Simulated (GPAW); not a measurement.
# BaTiO3: what the settings do to the optical spectrum, part 2 of 2

Aim: to see which settings the spectrum of BaTiO3 depends on, and what each costs. The cell comes from an older database entry, whose edges can differ from later determinations, mostly by under a per cent.

GPAW 26.7.0; DFT, PBE, plane-wave PAW (GPAW data sets), scalar-relativistic, RPA, optical limit.

So far, electronic dielectric constant ε∞, mean over x, y and z (by symmetry where fewer were run): step 3 (dielectric function, RPA) 5.81.

The database entry behind the starting cell differs from later determinations by our own check (c/a about 0.6 % short), so it need not match the best structure at ambient conditions.

**7. Scissors of 1 eV**

The input, df.py:

```python
from gpaw.response.df import DielectricFunction

df = DielectricFunction('full.gpw', frequencies={'type': 'nonlinear', 'domega0': 0.03, 'omega2': 8},
                        ecut=70,
                        eta=0.12,
                        nbands=56,
                        eshift=1,
                        txt='df.txt')
for direction in ['x', 'z']:
    df.get_dielectric_function(xc='RPA', direction=direction, filename=f'df_{direction}.csv')
```

On the command line:

```console
$ OMP_NUM_THREADS=1 python df.py
```

The program printed:

```text
Using integrator: PointIntegrator
NonLinearFrequencyDescriptor(from 0.000 to 90.926 eV, 532 points)
Nonperiodic BCs:  [False False False]
Using integrator: PointIntegrator
NonLinearFrequencyDescriptor(from 0.000 to 90.926 eV, 532 points)
Nonperiodic BCs:  [False False False]

Calculating chi0 body with:
    Ground state adapter containing:
    Number of spins: 1
    Number of kpoints: 512
    Number of irreducible kpoints: 75
    Number of completely occupied states: 20
    Number of partially occupied states: 20

    Linear response parametrization:
    q_c: [0.0, 0.0, 0.0]
[...]
Calculating chi0 optical extensions with:
    Ground state adapter containing:
    Number of spins: 1
    Number of kpoints: 512
    Number of irreducible kpoints: 75
    Number of completely occupied states: 20
    Number of partially occupied states: 20

    Linear response parametrization:
    Number of frequency points: 532
    Planewave cutoff: 70.0
    Number of bands: 56
    Number of planewaves: 81
    Broadening (eta): 0.12
Integrating chi0 head and wings.

Symmetries of q_c:
    Direct symmetries (Uq -> q): 8
    Indirect symmetries (TUq -> q): 8
In total 16 allowed symmetries.

75 groups of equivalent kpoints. 85.3515625% reduction.

Integral kind: spectral function wings
```

It took 31 s on 1 thread of Arm Neoverse V2, shared host; peak memory 0.47 GiB.

Numbers from this step:

```
electronic dielectric constant ε∞, mean over x, y and z (by symmetry where fewer were run) : 5.129
main peak of Im epsilon, first axis                                                        : 5.088 eV
```

The runs together, line E ∥ x. The Im ε, E ∥ x by photon energy; read off at these points:

| photon energy (eV) | base run | scissors of 1 eV |
| --- | --- | --- |
| 0.00 | 0 | 0 |
| 0.50 | 0.0264 | 0.0130 |
| 1.00 | 0.0606 | 0.0277 |
| 1.50 | 0.122 | 0.0470 |
| 2.00 | 0.401 | 0.0766 |
| 2.50 | 1.41 | 0.135 |
| 3.00 | 3.30 | 0.412 |
| 3.50 | 5.29 | 1.43 |
| 4.00 | 7.16 | 3.32 |
| 4.07 | 7.53 | 3.55 |
| 4.50 | 5.74 | 5.29 |
| 5.00 | 3.80 | 7.17 |
| 5.08 | 3.81 | 7.57 |
| 5.50 | 2.71 | 5.77 |
| 6.00 | 3.13 | 3.82 |
| 6.50 | 2.91 | 2.72 |
| 7.00 | 4.26 | 3.14 |
| 7.21 | 4.81 | 3.08 |
| 7.50 | 4.07 | 2.92 |
| 8.00 | 3.48 | 4.27 |
| 8.21 | 3.72 | 4.81 |
| 8.50 | 4.51 | 4.06 |
| 9.00 | 4.56 | 3.49 |
| 9.50 | 3.66 | 4.49 |
| 10.00 | 3.71 | 4.56 |
| 10.50 | 4.02 | 3.66 |
| 11.00 | 2.58 | 3.72 |
| 11.50 | 2.33 | 4.01 |
| 12.00 | 1.77 | 2.59 |
| 12.50 | 1.29 | 2.34 |
| 13.00 | 0.864 | 1.78 |
| 13.50 | 0.710 | 1.29 |

ε∞ goes from 5.81 to 5.13 and the main peak goes from 4.09 to 5.09 eV, at about the same cost with the bands' step included (this step alone took 31 s, against 31 s).

**8. Scissors of 1.5 eV**

Changes to df.py since step 7:

```diff
@@ -6,3 +6,3 @@
                         nbands=56,
-                        eshift=1,
+                        eshift=1.5,
                         txt='df.txt')
```

On the command line:

```console
$ OMP_NUM_THREADS=1 python df.py
```

The program printed:

```text
Using integrator: PointIntegrator
NonLinearFrequencyDescriptor(from 0.000 to 90.926 eV, 532 points)
Nonperiodic BCs:  [False False False]
Using integrator: PointIntegrator
NonLinearFrequencyDescriptor(from 0.000 to 90.926 eV, 532 points)
Nonperiodic BCs:  [False False False]

Calculating chi0 body with:
    Ground state adapter containing:
    Number of spins: 1
    Number of kpoints: 512
    Number of irreducible kpoints: 75
    Number of completely occupied states: 20
    Number of partially occupied states: 20

    Linear response parametrization:
    q_c: [0.0, 0.0, 0.0]
[...]
Calculating chi0 optical extensions with:
    Ground state adapter containing:
    Number of spins: 1
    Number of kpoints: 512
    Number of irreducible kpoints: 75
    Number of completely occupied states: 20
    Number of partially occupied states: 20

    Linear response parametrization:
    Number of frequency points: 532
    Planewave cutoff: 70.0
    Number of bands: 56
    Number of planewaves: 81
    Broadening (eta): 0.12
Integrating chi0 head and wings.

Symmetries of q_c:
    Direct symmetries (Uq -> q): 8
    Indirect symmetries (TUq -> q): 8
In total 16 allowed symmetries.

75 groups of equivalent kpoints. 85.3515625% reduction.

Integral kind: spectral function wings
```

Run time: 32 s. Hardware: 1 thread; peak memory 0.47 GiB.

Numbers from this step:

| Quantity | Value |
| --- | --- |
| electronic dielectric constant ε∞, mean over x, y and z (by symmetry where fewer were run) | 4.868 |
| main peak of Im epsilon, first axis | 5.589 eV |

The runs together, line E ∥ x. The Im ε, E ∥ x by photon energy; read off at these points:

| photon energy (eV) | base run | scissors of 1.5 eV |
| --- | --- | --- |
| 0.00 | 0 | 0 |
| 0.50 | 0.0264 | 0.00975 |
| 1.00 | 0.0606 | 0.0205 |
| 1.50 | 0.122 | 0.0338 |
| 2.00 | 0.401 | 0.0519 |
| 2.50 | 1.41 | 0.0807 |
| 3.00 | 3.30 | 0.138 |
| 3.50 | 5.29 | 0.415 |
| 4.00 | 7.16 | 1.43 |
| 4.07 | 7.53 | 1.78 |
| 4.50 | 5.74 | 3.32 |
| 5.00 | 3.80 | 5.29 |
| 5.50 | 2.71 | 7.18 |
| 5.56 | 2.74 | 7.52 |
| 6.00 | 3.13 | 5.77 |
| 6.50 | 2.91 | 3.82 |
| 7.00 | 4.26 | 2.73 |
| 7.21 | 4.81 | 2.52 |
| 7.50 | 4.07 | 3.15 |
| 8.00 | 3.48 | 2.93 |
| 8.50 | 4.51 | 4.26 |
| 8.70 | 4.36 | 4.80 |
| 9.00 | 4.56 | 4.06 |
| 9.50 | 3.66 | 3.49 |
| 10.00 | 3.71 | 4.50 |
| 10.50 | 4.02 | 4.56 |
| 11.00 | 2.58 | 3.66 |
| 11.50 | 2.33 | 3.73 |
| 12.00 | 1.77 | 4.01 |
| 12.50 | 1.29 | 2.59 |
| 13.00 | 0.864 | 2.34 |
| 13.50 | 0.710 | 1.78 |

ε∞ goes from 5.81 to 4.87 and the main peak goes from 4.09 to 5.59 eV, at about the same cost with the bands' step included (this step alone took 32 s, against 31 s).

**9. The ladder**

Times include the step that made the bands; memory is that of the last step alone.

Times are for 1 thread of Arm Neoverse V2, shared host. The runs compared:

| no. | run | electronic dielectric constant ε∞, mean over x, y and z (by symmetry where fewer were run) | main peak of Im epsilon, first axis (eV) | time | memory (GiB) |
| --- | --- | --- | --- | --- | --- |
| 1 | dielectric function, RPA | 5.815 | 4.087 | 3.6 min | 0.46 |
| 2 | scissors of 0.25 eV | 5.617 | 4.340 | 3.5 min | 0.47 |
| 3 | scissors of 0.5 eV | 5.439 | 4.589 | 3.6 min | 0.47 |
| 4 | scissors of 0.75 eV | 5.277 | 4.841 | 3.5 min | 0.47 |
| 5 | scissors of 1 eV | 5.129 | 5.088 | 3.6 min | 0.47 |
| 6 | scissors of 1.5 eV | 4.868 | 5.589 | 3.6 min | 0.47 |

**10. Summary of results**

```
electronic dielectric constant ε∞, mean over x, y and z (by symmetry where fewer were run) (RPA) : 5.81
main peak of Im epsilon, first axis                                                              : 4.09 eV
```

What this shows: ε∞ moves most in “scissors of 1.5 eV” (-16 %), “scissors of 1 eV” (-12 %) and “scissors of 0.75 eV” (-9 %). On the mesh the gap is 1.81 eV and the least direct gap 2.08 eV, so on this mesh the band edges lie at different points. Across the runs of step 9 the electronic dielectric constant ε∞, mean over x, y and z (by symmetry where fewer were run) runs from 4.87 (scissors of 1.5 eV) to 5.81 (dielectric function, RPA). Excitons and phonon-assisted transitions are missing; PBE gaps are as a rule too small, which pulls the onset down and ε∞ up. Spin-orbit coupling is left out although heavy atoms are present. The sum runs over mesh points, so small or evenly spaced maxima can still be ripples of the mesh. In this version of GPAW the matrix elements of the optical limit are incomplete, which can lower ε − 1 by up to a tenth where first-row anions or d states rule, and shift it by more in d metals.

[Machine, clock and banner lines and Python warnings are left out of the logs.]

[Logs are printed without paths, hosts, clocks, repeated set-up lines and the standing remarks that a program may print on its own settings, such as how far it seeks lower states.]

[Hosts, paths, dates, database ids (printed as entryN), source tags and the programs' standing remarks are cut or masked in the printed files.]
